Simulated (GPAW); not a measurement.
# Li K-edge XANES of LiCuO2 (Pnnm)

Aim: the near-edge shape at the Li K edge of LiCuO2 (Pnnm), and what the core hole does to it.

Method: X-ray absorption from dipole matrix elements to empty bands, plane-wave PAW LDA, in GPAW 26.7.0.

### Step 1. Starting point

It takes space group Pnnm (No. 58, orthorhombic). Conventional cell: a = 5.149 Å, b = 5.338 Å, c = 2.756 Å, α = 90.00°, β = 90.00°, γ = 90.00°. Nearest to Cu lie 4 O at 1.87 Å. Nearest to O lie 2 Cu at 1.87 Å and 3 Li at 2.15 to 2.22 Å. Li has 6 O at 2.15 to 2.22 Å nearest. Farther neighbours and most contacts between anions are not listed.

As a file:

```cif
data_structure
_symmetry_space_group_name_H-M 'Pnnm'
_symmetry_Int_Tables_number 58
_cell_length_a 5.1494
_cell_length_b 5.3381
_cell_length_c 2.7562
_cell_angle_alpha 90.000
_cell_angle_beta 90.000
_cell_angle_gamma 90.000
_cell_volume 75.76
loop_
_atom_site_label
_atom_site_type_symbol
_atom_site_symmetry_multiplicity
_atom_site_Wyckoff_symbol
_atom_site_fract_x
_atom_site_fract_y
_atom_site_fract_z
_atom_site_occupancy
Cu1 Cu 2 b 0.50000 0.50000 0.00000 1
O1 O 4 g 0.30360 0.35641 0.50000 1
Li1 Li 2 c 0.50000 0.00000 0.50000 1
```

### Step 2. Ground state of the crystal

The ground state comes first: it tells whether the system has a gap, which decides how the excited electron is treated.

scf.py

```python
import numpy as np
from ase import Atoms
from ase.parallel import parprint, paropen
from gpaw import GPAW, PW, FermiDirac, Mixer, MixerDif, setup_paths
from gpaw.test import gen
setup_paths.insert(0, '.')
gen('Li', name='nch1s', xcname='LDA', corehole=(1, 0, 0), write_xml=True)
from gpaw.mpi import world
world.barrier()

atoms = Atoms('Cu2O4Li2',
    cell=[[5.149394, 0, 0],
     [0, 5.338078, 0],
     [0, 0, 2.756181]],
    scaled_positions=[[0.5, 0.5, 0],
     [0, 0, 0.5],
     [0.303601, 0.356415, 0.5],
     [0.803601, 0.143585, 0],
     [0.696399, 0.643585, 0.5],
     [0.196399, 0.856415, 0],
     [0.5, 0, 0.5],
     [0, 0.5, 0]],
    magmoms=[1.0, -1.0, 0.0, 0.0, 0.0, 0.0, 0.0, 0.0],
    pbc=True)
atoms.calc = calc = GPAW(legacy_gpaw=True, mode=PW(500, force_complex_dtype=True), xc='LDA', setups={6: 'nch1s'},
    kpts={'size': (4, 4, 7), 'gamma': True}, occupations=FermiDirac(0.05),
    charge=0, mixer=MixerDif(0.05, 8, 50), maxiter=150,
    convergence={'density': 0.0001, 'eigenstates': 1e-6}, txt='scf.txt')
energy = atoms.get_potential_energy() + calc.get_reference_energy()
ef = calc.get_fermi_level()
out = dict(energy=energy, fermi=ef, forces=atoms.get_forces().tolist(), magmoms=atoms.get_magnetic_moments().tolist())
parprint(f'all-electron energy {energy:.4f} eV, Fermi level {ef:.4f} eV')
ev = np.array([[calc.get_eigenvalues(k, s) for k in range(len(calc.get_ibz_k_points()))] for s in range(calc.get_number_of_spins())])
out['homo'], out['lumo'], out['counts'] = ev[ev < ef].max(), ev[ev > ef].min(), sorted(set((ev < ef).sum((0, 2)).tolist()))
out['filled'] = (ev[:, 0] < ef).sum(1).tolist()
import json
with paropen('out.json', 'w') as f:
    json.dump(out, f)
```

On the command line:

```bash
OMP_NUM_THREADS=1 mpirun -n 4 gpaw python scf.py
```

Numbers of over 12 decimals in the logs are rounded to 6 here.

What it wrote:

```text
Input parameters:
  convergence: {density: 0.0001,
                eigenstates: 1e-06}
  kpts: {gamma: True,
         size: (4, 4, 7)}
  maxiter: 150
  mixer: {backend: pulay,
          beta: 0.05,
          method: difference,
          nmaxold: 8,
          weight: 50}
  mode: {ecut: 500.0,
         force_complex_dtype: True,
         name: pw}
  occupations: {fixmagmom: False,
                name: fermi-dirac,
                width: 0.05}
  setups: {6: nch1s}

Initialize ...

[... PAW data sets ...]

Reference energy: -98413.043969  # eV

Spin-polarized calculation.
Initial magnetic moment: 0.000000

[... convergence settings ...]
Symmetries present (total): 4
  [... symmetry matrices ...]

112 k-points: 4 x 4 x 7 Monkhorst-Pack grid + [1/8,1/8,0.000000]
40 k-points in the irreducible part of the Brillouin zone
       k-points in crystal coordinates                weights
   0:     0.00000000    0.00000000    0.00000000          1/112
   1:     0.00000000    0.00000000    0.14285714          2/112
   2:     0.00000000    0.00000000    0.28571429          2/112
   3:     0.00000000    0.00000000    0.42857143          2/112
   4:     0.00000000    0.25000000    0.00000000          2/112
   5:     0.00000000    0.25000000    0.14285714          4/112
   6:     0.00000000    0.25000000    0.28571429          4/112
   7:     0.00000000    0.25000000    0.42857143          4/112
   8:     0.00000000    0.50000000    0.00000000          1/112
   9:     0.00000000    0.50000000    0.14285714          2/112
          ...
  39:     0.50000000    0.50000000    0.42857143          2/112

Wave functions: Plane wave expansion
  Cutoff energy: 500.000 eV
  Number of coefficients (min, max): 1882, 1944
  Pulay-stress correction: 0.000000 eV/Ang^3 (de/decut=0.000000)
  Using FFTW library
  Wavefunction extrapolation:
    Improved wavefunction reuse through dual PAW basis

Occupation numbers: Fermi-Dirac:
  width: 0.0500  # eV

Eigensolver
   Davidson(niter=2)

Densities:
  Coarse grid: 27*28*15 grid
  Fine grid: 54*56*30 grid
  Total Charge: 0.000000

Density mixing:
  Method: difference
  Backend: pulay
  Linear mixing parameter: 0.05
  old densities: 8
  Width of damping distribution: 1.1
  Damping of long wavelength oscillations: 50

[... Hamiltonian set-up ...]
Number of atoms: 8
Number of atomic orbitals: 42
Number of bands in calculation: 33
Number of valence electrons: 48
Bands to converge: occupied

... initialized

Initializing position-dependent things.

Density initialized from atomic densities
Creating initial wave functions:
  33 bands from LCAO basis set

Positions:
   0 Cu     2.574697    2.669039    0.000000    ( 0.0000,  0.0000,  1.0000)
   1 Cu     0.000000    0.000000    1.378091    ( 0.0000,  0.0000, -1.0000)
   2 O      1.563361    1.902571    1.378091    ( 0.0000,  0.0000,  0.0000)
   3 O      4.138058    0.766468    0.000000    ( 0.0000,  0.0000,  0.0000)
   4 O      3.586033    3.435507    1.378091    ( 0.0000,  0.0000,  0.0000)
   5 O      1.011336    4.571610    0.000000    ( 0.0000,  0.0000,  0.0000)
   6 Li     2.574697    0.000000    1.378091    ( 0.0000,  0.0000,  0.0000)
   7 Li     0.000000    2.669039    0.000000    ( 0.0000,  0.0000,  0.0000)

Unit cell:
           periodic     x           y           z      points  spacing
  1. axis:    yes    5.149394    0.000000    0.000000    27     0.1907
  2. axis:    yes    0.000000    5.338078    0.000000    28     0.1906
  3. axis:    yes    0.000000    0.000000    2.756181    15     0.1837

  Lengths:   5.149394   5.338078   2.756181
  Angles:   90.000000  90.000000  90.000000

Effective grid spacing dv^(1/3) = 0.1883

iter:   1   -58.735212                   +0.0000
iter:   2   -52.238962   -1.12  -1.03    +0.0000
iter:   3   -45.030638   -0.08  -1.10    -0.0000
iter:   4   -44.941919   -1.50  -1.38    +0.0000
iter:   5   -46.027672   -1.09  -1.35    +0.0000
iter:   6   -44.538959   -1.47  -1.55    +0.0000
iter:   7   -44.399662   -2.26  -1.86    +0.0000
iter:   8   -44.158745   -1.80  -1.93    +0.0000
iter:   9   -44.164399   -3.72  -2.55    +0.0000
iter:  10   -44.156669c  -3.44  -2.58    +0.0000
iter:  11   -44.156694c  -4.39  -3.25    +0.0000
iter:  12   -44.156671c  -5.22  -3.32    -0.0000
iter:  13   -44.156584c  -5.00  -3.43    -0.0000
iter:  14   -44.156583c  -6.60c -4.28c   -0.0000

Converged after 14 iterations.

Dipole moment: (-0.000000, 0.000000, -0.000000) |e|*Ang

Total magnetic moment: (0.000000, 0.000000, -0.000000)
Local magnetic moments:
   0 Cu ( 0.000000,  0.000000,  0.000003)
   1 Cu ( 0.000000,  0.000000, -0.000003)
   2 O  ( 0.000000,  0.000000, -0.000001)
   3 O  ( 0.000000,  0.000000,  0.000001)
   4 O  ( 0.000000,  0.000000, -0.000001)
   5 O  ( 0.000000,  0.000000,  0.000001)
   6 Li ( 0.000000,  0.000000,  0.000000)
   7 Li ( 0.000000,  0.000000, -0.000000)

Energy contributions relative to reference atoms: (reference = -98413.043969)

Kinetic:        -13.964022
Potential:       +5.902879
External:        +0.000000
XC:             -36.428081
Entropy (-ST):   -0.000803
Local:           +0.333043
SIC:             +0.000000
--------------------------
Free energy:    -44.156984
Extrapolated:   -44.156583

Spin contamination: 0.000009 electrons
Showing only first 2 kpts
                      Up                     Down
 Kpt  Band  Eigenvalues  Occupancy  Eigenvalues  Occupancy
  0    22      3.01102    1.00000      3.01102    1.00000
  0    23      3.56978    0.96167      3.56978    0.96167
  0    24      4.88192    0.00000      4.88192    0.00000
  0    25      4.91461    0.00000      4.91461    0.00000

  1    22      2.83790    1.00000      2.83790    1.00000
  1    23      3.40575    0.99850      3.40575    0.99850
  1    24      4.29246    0.00001      4.29246    0.00001
  1    25      4.33793    0.00001      4.33793    0.00001

Fermi level: 3.73090

Gap: 0.403 eV
Transition (v -> c):
  (s=0, k=0, n=23, [0.00, 0.00, 0.00]) -> (s=1, k=2, n=24, [0.00, 0.00, 0.29])
Direct/indirect transitions are different
Direct gap: 0.887 eV
Transition at: (s=0->1, k=1, n=23, [0.00, 0.00, 0.14])

Forces in eV/Ang:
  0 Cu    0.00000    0.00000    0.00000
  1 Cu    0.00000    0.00000    0.00000
  2 O     0.38137    0.19670    0.00000
  3 O     0.35834   -0.24008    0.00000
  4 O    -0.38137   -0.19670    0.00000
  5 O    -0.35834    0.24008    0.00000
  6 Li    0.00000    0.00000    0.00000
  7 Li    0.00000    0.00000    0.00000
Scalar-relativistic atomic LDA calculation for Li (Lithium, Z=3)
Core hole in 1s state (1s occupation: 2.0)
300 radial gridpoints.
|------------------------------------------------|
|------------------------------------------------|
[... the atom generator's iteration count ...]

Energy contributions:
-------------------------
Kinetic:       +7.239206
XC:            -1.652020
Potential:    -12.922674
-------------------------
Total:         -7.335488

state      eigenvalue         ekin         rmax
-----------------------------------------------
1s^2.0 :    -1.878344     3.502985        0.365
2s^1.0 :    -0.105610     0.233235        3.124
2p^0.0 :    -0.041382     0.137004        3.898
-----------------------------------------------
(units: Bohr and Hartree)

Generating PAW setup
Kinetic energy of the core from tauc = 7.006868
Cutoffs:
rc(s)=2.000
rc(p)=2.000
rc(d)=2.000
rc(vbar)=1.800
rc(comp)=2.000
rc(nct)=2.000

Kinetic energy of the core states: 7.005971
Charge: 0.0
Core electrons: 2.0
Valence electrons: 1.0
Pseudo-core charge: 0.168869
Shape function alpha=2.500
Pseudo-electron charge 1.164086
state    eigenvalue         norm
--------------------------------
2s(1) :    -0.105610     0.995217
*s    :     0.894390
2p(0) :    -0.041382     0.995581
*p    :     0.958618
*d    :     0.000000
--------------------------------

Diagonalizing with gridspacing h=0.050

state   all-electron     PAW
-------------------------------
2s:      -0.105610    -0.105589
2p:      -0.041382    -0.041286
*d:                    0.026692
*f:                    0.061621
-------------------------------
all-electron energy -98457.2006 eV, Fermi level 3.7309 eV
```

Wall time 35 s (4 MPI ranks of Intel Xeon Platinum 8488C (Sapphire Rapids), shared host); peak memory 0.26 GiB; 2.3 min of CPU time.

The mesh shows a gap of 0.40 eV, so the hole is first treated in a charged cell, without the excited electron.

### Step 3. Spectrum without a core hole, Li atom 7

This cheap baseline ignores the attraction of the hole: it shows the absorber's empty states as they are in the ground state. The data set with a hole of occupation 0 only carries the core orbital.

The absorber has 2 O at 2.15 Å and 4 O at 2.22 Å (distorted octahedral, site symmetry 2/m).

xas.py

```python
import numpy as np
from ase import Atoms
from ase.parallel import parprint, paropen
from gpaw import GPAW, PW, FermiDirac, Mixer, MixerDif, setup_paths
from gpaw.test import gen
setup_paths.insert(0, '.')
gen('Li', name='nch1s', xcname='LDA', corehole=(1, 0, 0), write_xml=True)
from gpaw.mpi import world
world.barrier()

atoms = Atoms('Cu2O4Li2',
    cell=[[5.149394, 0, 0],
     [0, 5.338078, 0],
     [0, 0, 2.756181]],
    scaled_positions=[[0.5, 0.5, 0],
     [0, 0, 0.5],
     [0.303601, 0.356415, 0.5],
     [0.803601, 0.143585, 0],
     [0.696399, 0.643585, 0.5],
     [0.196399, 0.856415, 0],
     [0.5, 0, 0.5],
     [0, 0.5, 0]],
    magmoms=[1.0, -1.0, 0.0, 0.0, 0.0, 0.0, 0.0, 0.0],
    pbc=True)
atoms.calc = calc = GPAW(legacy_gpaw=True, mode=PW(500, force_complex_dtype=True), xc='LDA', setups={6: 'nch1s'},
    kpts={'size': (4, 4, 7), 'gamma': True}, occupations=FermiDirac(0.02),
    charge=0, mixer=MixerDif(0.05, 8, 50), maxiter=150,
    convergence={'density': 0.0001, 'eigenstates': 1e-6}, txt='scf.txt')
energy = atoms.get_potential_energy() + calc.get_reference_energy()
ef = calc.get_fermi_level()
out = dict(energy=energy, fermi=ef, forces=atoms.get_forces().tolist(), magmoms=atoms.get_magnetic_moments().tolist())
parprint(f'all-electron energy {energy:.4f} eV, Fermi level {ef:.4f} eV')
ev = np.array([[calc.get_eigenvalues(k, s) for k in range(len(calc.get_ibz_k_points()))] for s in range(calc.get_number_of_spins())])
out['homo'], out['lumo'], out['counts'] = ev[ev < ef].max(), ev[ev > ef].min(), sorted(set((ev < ef).sum((0, 2)).tolist()))
out['filled'] = (ev[:, 0] < ef).sum(1).tolist()

from ase.units import Ha
from gpaw.xas import dipole_matrix_elements
nb = int(calc.get_number_of_electrons() / 2) + 48
top, nb = nb, nb + 8 + nb // 12
nscf = calc.fixed_density(kpts={'size': (3, 3, 5), 'gamma': True}, nbands=nb,
    convergence={'bands': top, 'eigenstates': 5e-3}, maxiter=60, txt='nscf.txt')
cell = atoms.cell.array
ops = [cell.T @ U.T @ np.linalg.inv(cell.T) for U in nscf.wfs.kd.symmetry.op_scc]
filled = [24, 24]  # bands filled in the ground state, by spin
E = np.arange(-25, 34, 0.1)
fwhm = np.interp(E, [4, 25], [0.9, 3.5])
Y, X, zero, highest = 0, 0, 1e9, 1e9
for spin in range(nscf.get_number_of_spins()):
    wfs = nscf.wfs
    mine = wfs.bd.get_slice()  # this rank's bands
    A = dipole_matrix_elements(wfs.setups[6])
    eps = np.zeros((wfs.kd.nibzkpts, nb))
    d = np.zeros((3, A.shape[1], wfs.kd.nibzkpts, nb), complex)
    for kpt in wfs.kpt_u:
        if kpt.s == spin and 6 in kpt.P_ani:
            eps[kpt.k, mine] = kpt.eps_n * Ha
            d[:, :, kpt.k, mine] = (kpt.weight * wfs.nspins / 2) ** 0.5 * np.inner(A, kpt.P_ani[6])
    world.sum(eps)
    world.sum(d)
    T = np.einsum('amkn,bmkn->abkn', d, d.conj()).real
    T = sum(np.einsum('ai,ijkn,bj->abkn', R, T, R) for R in ops) / len(ops)
    empty = np.ones_like(eps, bool) & (np.arange(nb) >= filled[spin])
    zero, highest = min(zero, eps[empty].min()), min(highest, eps[:, top - 1].min())
    lines = [(eps, T, empty)] if spin == 0 else lines + [(eps, T, empty)]
for eps, T, empty in lines:
    f = np.einsum('aakn->akn', T).reshape(3, -1)
    x = eps.ravel() - zero
    w = np.interp(x, E, fwhm) / 2.35482
    g = np.exp(-0.5 * ((E[:, None] - x) / w) ** 2) / (w * (2 * np.pi) ** 0.5)
    Y = Y + (f * empty.ravel()) @ g.T
    X = X + (f * ~empty.ravel()) @ g.T
out.update(E=E.round(2).tolist(), xas=Y.tolist(), xes=X.tolist(), zero=zero, valid=highest - zero, nk=len(eps), nb=nb)
for i in range(0, len(E), 10):
    parprint(f'{E[i]:7.2f}', *(f'{v:10.3e}' for v in Y[:, i]))
import json
with paropen('out.json', 'w') as f:
    json.dump(out, f)
```

On the command line:

```bash
OMP_NUM_THREADS=1 mpirun -n 4 gpaw python xas.py
```

What it wrote:

```text
Input parameters:
  convergence: {density: 0.0001,
                eigenstates: 1e-06}
  kpts: {gamma: True,
         size: (4, 4, 7)}
  maxiter: 150
  mixer: {backend: pulay,
          beta: 0.05,
          method: difference,
          nmaxold: 8,
          weight: 50}
  mode: {ecut: 500.0,
         force_complex_dtype: True,
         name: pw}
  occupations: {fixmagmom: False,
                name: fermi-dirac,
[...]
2s:      -0.105610    -0.105589
2p:      -0.041382    -0.041286
*d:                    0.026692
*f:                    0.061621
-------------------------------
all-electron energy -98457.2008 eV, Fermi level 3.7595 eV
 -25.00 1.140e-250 8.013e-251 6.374e-251
 -24.00 6.558e-241 4.736e-241 3.523e-241
 -23.00 2.402e-231 1.778e-231 1.238e-231
 -22.00 5.603e-222 4.242e-222 2.770e-222
[...]
32.00  3.422e-03  4.350e-03  4.545e-03
  33.00  3.484e-03  4.088e-03  4.925e-03
[key lines of the parts left out:]
Converged after 14 iterations.
Dipole moment: (-0.000000, 0.000000, -0.000000) |e|*Ang
Free energy:    -44.156850
Fermi level: 3.75947
```

Wall time 46 s (4 MPI ranks); peak memory 0.32 GiB.

The Li K spectrum, Li atom 7, no core hole (energy from the lowest empty level; intensity scaled to a mean of 1 over the first 20 eV; polarised curves are means over the symmetry-equivalent atoms):

| E (eV) | isotropic | ε ∥ x | ε ∥ y | ε ∥ z |
| --- | --- | --- | --- | --- |
| -2.00 | 0.00 | 0.00 | 0.00 | 0.00 |
| -1.25 | 0.00 | 0.00 | 0.00 | 0.00 |
| -0.50 | 0.02 | 0.03 | 0.01 | 0.01 |
| 0.25 | 0.07 | 0.10 | 0.05 | 0.05 |
| 1.00 | 0.02 | 0.01 | 0.01 | 0.04 |
| 1.75 | 0.00 | 0.00 | 0.00 | 0.00 |
| 2.50 | 0.00 | 0.00 | 0.00 | 0.00 |
| 3.25 | 0.00 | 0.00 | 0.00 | 0.00 |
| 4.00 | 0.00 | 0.00 | 0.00 | 0.00 |
| 4.75 | 0.02 | 0.02 | 0.02 | 0.01 |
| 5.50 | 0.10 | 0.10 | 0.08 | 0.12 |
| 6.25 | 0.39 | 0.30 | 0.25 | 0.62 |
| 7.00 | 0.92 | 0.54 | 0.55 | 1.68 |
| 7.75 | 1.06 | 0.70 | 0.78 | 1.70 |
| 8.50 | 1.00 | 0.85 | 0.91 | 1.25 |
| 9.25 | 0.90 | 0.96 | 0.73 | 1.01 |
| 10.00 | 1.17 | 1.47 | 0.79 | 1.24 |
| 10.75 | 1.72 | 2.16 | 1.64 | 1.35 |
| 11.50 | 2.04 | 2.41 | 2.56 | 1.14 |
| 12.25 | 1.97 | 2.31 | 2.53 | 1.06 |
| 13.00 | 1.75 | 2.21 | 1.99 | 1.05 |
| 13.75 | 1.54 | 1.94 | 1.71 | 0.98 |
| 14.50 | 1.51 | 1.57 | 1.79 | 1.17 |
| 15.25 | 1.81 | 1.44 | 2.06 | 1.94 |
| 16.00 | 2.16 | 1.43 | 2.32 | 2.74 |
| 16.75 | 2.11 | 1.37 | 2.20 | 2.76 |
| 17.50 | 1.65 | 1.22 | 1.63 | 2.11 |
| 18.25 | 1.17 | 1.04 | 1.03 | 1.45 |
| 19.00 | 0.89 | 0.91 | 0.69 | 1.06 |
| 19.75 | 0.74 | 0.85 | 0.54 | 0.82 |
| 20.50 | 0.63 | 0.81 | 0.47 | 0.61 |
| 21.25 | 0.54 | 0.75 | 0.44 | 0.44 |
| 22.00 | 0.48 | 0.68 | 0.43 | 0.33 |
| 22.75 | 0.46 | 0.64 | 0.44 | 0.30 |
| 23.50 | 0.45 | 0.62 | 0.44 | 0.31 |
| 24.25 | 0.45 | 0.60 | 0.42 | 0.34 |
| 25.00 | 0.45 | 0.57 | 0.40 | 0.38 |
| 25.75 | 0.44 | 0.52 | 0.39 | 0.41 |
| 26.50 | 0.44 | 0.47 | 0.40 | 0.44 |
| 27.25 | 0.43 | 0.41 | 0.43 | 0.46 |
| 28.00 | 0.43 | 0.36 | 0.47 | 0.47 |
| 28.75 | 0.44 | 0.34 | 0.51 | 0.48 |
| 29.50 | 0.46 | 0.34 | 0.55 | 0.47 |
| 30.25 | 0.48 | 0.37 | 0.58 | 0.48 |
| 31.00 | 0.50 | 0.41 | 0.58 | 0.52 |
| 31.75 | 0.53 | 0.44 | 0.57 | 0.57 |

Main maxima below 24 eV (height): 7.6 eV (1.07), 11.7 eV (2.05) and 16.3 eV (2.21). A K edge sees empty p states on the absorber.

The same matrix elements for filled bands give the Li K emission of Li atom 7 (ground-state approximation; energy from the lowest empty level, largest value 1):

| E (eV) | emission |
| --- | --- |
| -24.00 | 0.00 |
| -23.25 | 0.00 |
| -22.50 | 0.00 |
| -21.75 | 0.00 |
| -21.00 | 0.00 |
| -20.25 | 0.00 |
| -19.50 | 0.00 |
| -18.75 | 0.05 |
| -18.00 | 0.15 |
| -17.25 | 0.19 |
| -16.50 | 0.02 |
| -15.75 | 0.00 |
| -15.00 | 0.00 |
| -14.25 | 0.00 |
| -13.50 | 0.00 |
| -12.75 | 0.00 |
| -12.00 | 0.00 |
| -11.25 | 0.00 |
| -10.50 | 0.00 |
| -9.75 | 0.00 |
| -9.00 | 0.00 |
| -8.25 | 0.00 |
| -7.50 | 0.01 |
| -6.75 | 0.23 |
| -6.00 | 0.45 |
| -5.25 | 0.42 |
| -4.50 | 0.98 |
| -3.75 | 0.62 |
| -3.00 | 0.27 |
| -2.25 | 0.59 |
| -1.50 | 0.81 |
| -0.75 | 0.30 |
| 0.00 | 0.01 |
| 0.75 | 0.00 |
| 1.50 | 0.00 |
| 2.25 | 0.00 |
| 3.00 | 0.00 |

Emission maxima: -17.6 eV (0.21), -6.2 eV (0.45), -4.4 eV (1.00) and -1.4 eV (0.81).

(Part 1 of 3 ends here.)

[Banner, clock and machine lines of the logs are left out without a mark of their own.]

[Logs are printed without paths, hosts, clocks, repeated set-up lines and the standing remarks that a program may print on its own settings, such as how far it seeks lower states.]

[Hosts, paths, dates, database ids (printed as entryN), source tags and the programs' standing remarks are cut or masked in the printed files.]

[Lists of maxima count a maximum above −3 eV only where it reaches 4 % of the highest in the window and stands out from its surroundings by 2 % of it (1.5 % where it reaches 55 %); shoulders and weaker maxima are passed over, and of the rest the first, up to two pre-edge ones and the few strongest are named.]
